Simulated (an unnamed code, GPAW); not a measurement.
**Second-order optical response of SbAs (model structure)**

Wanted: χ(2) of SbAs (model structure) below and across the gap. The structure is a model built here, which may or may not match a known phase. The cell is first relaxed with the unnamed code.

Program: GPAW 26.7.0. Level of theory: DFT, RPBE, plane-wave PAW (GPAW data sets), scalar-relativistic, independent-particle second-harmonic generation. Results are calculated unless marked as measured.

Most raw output is cut from this account.

**1. The structure**

The cell holds 2 atoms: 1 Sb and 1 As. Cell: a = 4.048 Å, b = 4.048 Å, c = 26.632 Å, α = 90.0°, β = 90.0°, γ = 60.0°. All Bi replaced by As in a single layer of BiSb. Vacuum lies along c. The height across the vacuum is the one that the program set for its solve, not the one typed.

**2. Relaxation**

The structure was built or cut out here, so it is relaxed before any spectrum is computed.

This step: DFT, RPBE, plane-wave PAW, default files, scalar-relativistic, relaxation (unnamed code).

File input.yaml:

```yaml
crystal:
  lattice:
    - [4.0476692196, 0.0, 0.0]
    - [2.0238346098, 3.5053843703, 0.0]
    - [0.0, 0.0, 17.55749934]
  atoms:
    - { symbol: Sb, position: [0.0, 0.0, 0.54032064] }
    - { symbol: As, position: [0.3333333333, 0.3333333333, 0.45967936] }
  periodic: [true, true, false]
kpoints:
  mp_grid: { grid: [6, 6, 1] }
scf:
  occupations: { method: fermi_dirac, width: 0.05 }
hamiltonian:
  xc: rpbe
output:
  forces: true
  stress: true
relax:
  f_tol: 0.02
  max_steps: 50
  cell: {}
```

Run with:

```bash
$ dft run input.yaml --threads 1 --pin off --max-ram 4096MiB --backend cpu --events-out ev --progress --plain --runs-dir out
```

The job ended after 29 s (1 thread of Arm Neoverse V1, shared host; peak memory 0.47 GiB).

With the open boundary the program solves in a cell lengthened to 26.6 Å along the normal; volumes below are of that cell.

Relaxation path:

```tsv
step	energy less that of the first step (eV)	largest force component (eV/Å)	volume (Å³)
1	0.0000	0.4471	377.87
2	0.0822	1.4996	358.87
3	-0.0374	0.1439	366.37
4	-0.0456	0.1553	359.65
5	-0.0490	0.0223	354.15
6	-0.0490	0.0006	354.46
7*	-0.0484	0.0005	354.46
```

Relaxation steps marked * repeat the geometry before them on a plane-wave basis chosen anew for their cell, so energy and pressure can jump there. Relaxation step 2 was tried and not accepted.

The run keeps the 6 symmetry operations that it works with, so distortions that break them were not tested.

```tsv
cell as run	before	after	change
a (Å)	4.048	3.920	-3.1 %
b (Å)	4.048	3.920	-3.1 %
```

The atoms that moved most (Å, along periodic axes as changes of fractional coordinates times the final cell, across vacuum about the mean position):

```tsv
atom	dx	dy	dz	length
Sb1	0.000	0.000	0.043	0.043
As2	0.000	0.000	-0.043	0.043
```

Final coordinates:

```cif
data_structure
_symmetry_space_group_name_H-M 'P 1'
_symmetry_Int_Tables_number 1
_cell_length_a 3.9203
_cell_length_b 3.9203
_cell_length_c 26.6317
_cell_angle_alpha 90.000
_cell_angle_beta 90.000
_cell_angle_gamma 60.000
_cell_volume 354.46
loop_
_atom_site_label
_atom_site_type_symbol
_atom_site_fract_x
_atom_site_fract_y
_atom_site_fract_z
_atom_site_occupancy
Sb1 Sb 0.00000 0.00000 0.35784 1
As2 As 0.33333 0.33333 0.30143 1
```

The relaxation ends with a largest force component of 4.9e-4 eV/Å.

**3. Ground state**

The self-consistent density comes first; it also tells whether there is a gap, which decides the occupations and the need for a Drude term.

This step: DFT, RPBE, plane-wave PAW (GPAW data sets), scalar-relativistic, ground state (GPAW 26.7.0).

The cell differs from the one that the last finished run ended in (c 26.632 → 17.557 Å).

File gs.py:

```python
from ase import Atoms
from ase.dft.bandgap import bandgap
from gpaw import GPAW, PW, FermiDirac

atoms = Atoms(['Sb', 'As'],
              cell=[[3.920310834926, -0.000000000029, 0.000000000000],
                    [1.960155417488, 3.395088773763, 0.000000000000],
                    [0.000000000000, 0.000000000000, 17.557499340000]],
              scaled_positions=[[1.000000000000, 1.000000000000, 0.542777169800],
                                [0.333333333333, 0.333333333333, 0.457222830200]],
              pbc=[True, True, False])
atoms.calc = GPAW(mode=PW(450), xc='RPBE', kpts={'size': (7, 7, 1), 'gamma': True},
                  occupations=FermiDirac(0.05), maxiter=150, txt='gs.txt')
print('energy (eV)', atoms.get_potential_energy())
print('Fermi level (eV)', atoms.calc.get_fermi_level())
print('valence electrons', atoms.calc.get_number_of_electrons())
print('gap (eV)', bandgap(atoms.calc, output=None)[0])
print('direct gap (eV)', bandgap(atoms.calc, direct=True, output=None)[0])
atoms.calc.write('gs.gpw')
```

Run with:

```bash
$ OMP_NUM_THREADS=1 python gs.py
```

Numbers from this step:

```
energy                 : -8.390 eV
Fermi energy           : -1.906 eV
gap on the k-mesh      : 1.664 eV
direct gap on the mesh : 1.694 eV
electrons              : 20
```

There is a gap, 1.66 eV on this mesh (points off the mesh can give less).

**4. Momentum matrix elements**

First the matrix elements, on the mesh without point-group folding.

This step: DFT, RPBE, plane-wave PAW (GPAW data sets), scalar-relativistic, bands at fixed density, momentum matrix elements (GPAW 26.7.0).

File nlo.py:

```python
from ase.dft.bandgap import bandgap
from gpaw import GPAW, FermiDirac
from gpaw.nlopt.matrixel import make_nlodata

calc = GPAW('gs.gpw').fixed_density(kpts={'size': (16, 16, 1), 'gamma': True}, nbands=26, convergence={'bands': 20},
                                    occupations=FermiDirac(0.001), symmetry={'point_group': False, 'time_reversal': True}, txt='nlo.txt')
print('gap (eV)', bandgap(calc, output=None)[0])
print('direct gap (eV)', bandgap(calc, direct=True, output=None)[0])
print('top band over the Fermi level (eV)', min(calc.get_eigenvalues(kpt=k)[19] for k in range(len(calc.get_ibz_k_points()))) - calc.get_fermi_level())
calc.write('nlo.gpw', mode='all')
make_nlodata('nlo.gpw', ni=0, nf=20).write('mml.npz')
```

Run with:

```bash
$ OMP_NUM_THREADS=1 python nlo.py
```

**5. Second-harmonic generation**

χ(2) couples two photons to one and vanishes in a crystal with a centre of inversion.

This step: DFT, RPBE, plane-wave PAW (GPAW data sets), scalar-relativistic, independent-particle second-harmonic generation (GPAW 26.7.0).

File shg.py:

```python
import numpy as np
from gpaw.mpi import world
from gpaw.nlopt.basic import NLOData
from gpaw.nlopt.shg import get_shg

nlodata = NLOData.load('mml.npz', comm=world)
w = np.linspace(0.05, 6, 121)
for pol in ['xxy', 'xxz', 'zxx', 'zzz']:
    x = get_shg(nlodata, freqs=w, eta=0.1, pol=pol, eshift=0, gauge='lg', out_name=f'shg_{pol}.npy')
    np.savetxt(f'shg_{pol}.txt', np.c_[w, x[1].real * 1e12, x[1].imag * 1e12], fmt='%.5g', header='eV, Re and Im chi(2) in pm/V')
```

Run with:

```bash
$ OMP_NUM_THREADS=1 python shg.py
```

This step gave:

| Item | Value |
| --- | --- |
| largest chi(2) component at low energy | 68.51 nm pm/V |
| largest chi(2) at a resonance | 504.0 nm pm/V |

|χ(2)(−2ω;ω,ω)| against pump photon energy; values in nm pm/V:

```tsv
pump photon energy (eV)	xxy	xxz	zxx	zzz
0.25	72.9	35.9	34.5	5.99
0.50	90.5	42.4	40.3	5.84
0.75	141	60.2	54.8	5.21
1.00	216	70.2	86.3	6.80
1.25	296	94.2	161	16.5
1.50	474	90.2	142	20.1
1.75	366	89.9	150	30.5
2.00	321	68.3	142	55.8
2.25	79.1	59.2	19.0	71.6
2.50	142	47.3	26.5	75.0
2.75	99.0	36.6	103	33.2
3.00	80.9	16.1	19.3	40.5
3.25	41.6	14.4	53.8	44.6
3.50	47.1	1.96	162	57.9
3.75	49.7	16.5	195	27.1
4.00	26.9	49.1	156	16.9
4.25	51.1	59.5	183	87.7
4.50	27.2	27.6	84.4	23.0
4.75	40.3	12.1	75.6	37.9
5.00	16.0	18.2	37.3	9.40
5.25	13.6	23.0	4.38	16.5
5.50	3.35	24.2	8.91	46.4
5.75	6.24	18.7	8.91	52.5
6.00	1.99	26.8	3.96	18.9
```

**6. Shift current**

Without inversion, absorption moves charge within the cell, which gives a direct current under uniform light.

This step: DFT, RPBE, plane-wave PAW (GPAW data sets), scalar-relativistic, independent-particle shift current (GPAW 26.7.0).

File shift.py:

```python
import numpy as np
from gpaw.mpi import world
from gpaw.nlopt.basic import NLOData
from gpaw.nlopt.shift import get_shift

nlodata = NLOData.load('mml.npz', comm=world)
w = np.linspace(0.0, 8, 121)
for pol in ['xxy', 'xxz', 'zxx', 'zzz']:
    x = get_shift(nlodata, freqs=w, eta=0.1, pol=pol, eshift=0, Etol=0.01, out_name=f'shift_{pol}.npy')
    np.savetxt(f'shift_{pol}.txt', np.c_[w, x[1].real * 1e6], fmt='%.5g', header='eV, sigma in uA/V^2')
```

Run with:

```bash
$ OMP_NUM_THREADS=1 python shift.py
```

Numbers from this step:

```
largest shift conductivity in size : 40.42 nm uA/V²
```

Table of shift-current conductivity by photon energy; values in nm uA/V²:

```tsv
photon energy (eV)	xxy	xxz	zxx	zzz
0.0	0	0	0	0
0.5	-0.163	0.0443	0.0249	0.00832
1.0	-0.420	0.110	0.0680	0.0160
1.5	-1.43	0.324	0.341	0.0175
2.0	-5.24	1.32	0.712	-0.146
2.5	-16.0	4.26	1.79	-0.402
3.0	-31.6	8.54	2.95	-0.295
3.5	-17.1	11.0	2.65	-0.176
4.0	-9.49	5.32	1.58	0.764
4.5	-16.8	2.04	1.74	2.83
5.0	-9.17	4.09	2.98	14.7
5.5	-4.04	5.04	1.93	13.7
6.0	-0.470	2.28	0.980	6.17
6.5	0.223	2.97	0.401	5.07
7.0	-0.00562	4.29	1.28	4.58
7.5	-2.26	3.46	4.71	4.74
8.0	-1.20	1.04	1.09	4.70
```

**7. Scissors in SHG of 1 eV**

The gap is opened by hand; the transitions move up and the static response falls.

This step: DFT, RPBE, plane-wave PAW (GPAW data sets), scalar-relativistic, independent-particle second-harmonic generation (GPAW 26.7.0).

File shg.py:

```python
import numpy as np
from gpaw.mpi import world
from gpaw.nlopt.basic import NLOData
from gpaw.nlopt.shg import get_shg

nlodata = NLOData.load('mml.npz', comm=world)
w = np.linspace(0.05, 6, 121)
for pol in ['xxy', 'xxz']:
    x = get_shg(nlodata, freqs=w, eta=0.1, pol=pol, eshift=1, gauge='lg', out_name=f'shg_{pol}.npy')
    np.savetxt(f'shg_{pol}.txt', np.c_[w, x[1].real * 1e12, x[1].imag * 1e12], fmt='%.5g', header='eV, Re and Im chi(2) in pm/V')
```

Run with:

```bash
$ OMP_NUM_THREADS=1 python shg.py
```

This step gave:

| Property | Result |
| --- | --- |
| largest chi(2) component at low energy | 32.04 nm pm/V |
| largest chi(2) at a resonance | 354.6 nm pm/V |

|χ(2)(−2ω;ω,ω)| against pump photon energy; values in nm pm/V:

```tsv
pump photon energy (eV)	xxy	xxz
0.2	32.6	18.2
0.4	34.7	19.0
0.6	38.6	20.6
0.8	45.5	23.3
1.0	58.1	28.1
1.2	84.1	37.7
1.4	114	42.6
1.6	183	59.4
1.8	261	84.5
2.0	322	67.8
2.2	289	74.1
2.4	169	52.8
2.6	150	48.8
2.8	102	46.1
3.0	119	31.8
3.2	85.0	33.4
3.4	68.0	13.1
3.6	50.8	25.4
3.8	23.4	18.6
4.0	33.3	39.7
4.2	21.4	12.6
4.4	29.8	16.3
4.6	43.5	23.1
4.8	49.9	27.3
5.0	57.9	42.8
5.2	38.4	33.1
5.4	18.2	8.98
5.6	42.2	13.9
5.8	32.0	10.5
6.0	18.3	3.65
```

The low-energy χ(2) xxy goes from 68.5 to 32.0 nm pm/V.

**8. Results**

```json
{
  "largest chi(2) component at low energy (second-harmonic generation, xxy)": "68.5 nm pm/V",
  "largest shift conductivity in size (shift current)": "40.4 nm uA/V²",
  "largest chi(2) component at low energy (scissors in SHG of 1 eV, xxy)": "32.0 nm pm/V"
}
```

What this shows: χ(2) at low energy, read on the largest component that both runs hold, moves in “scissors in SHG of 1 eV” (-53 %). The largest component at low energy is 68.5 nm pm/V; the highest resonance of the components run reaches 504 nm pm/V on the program's fine grid, a height that hangs on mesh and broadening. Heights and fine structure depend on the k-mesh and the broadening typed. These are independent-particle sums without local fields or excitons; the scissors shift is typed, and χ(2) falls as the gap grows. The scripts print values over the cell's volume; the tables give them times the cell height, 1.76 nm. Spin-orbit coupling is left out although heavy atoms are present.

[Machine, clock and banner lines and Python warnings are left out of the logs.]

[Logs are printed without paths, hosts, clocks, repeated set-up lines and the standing remarks that a program may print on its own settings, such as how far it seeks lower states.]

[Hosts, paths, dates, database ids (printed as entryN), source tags and the programs' standing remarks are cut or masked in the printed files.]
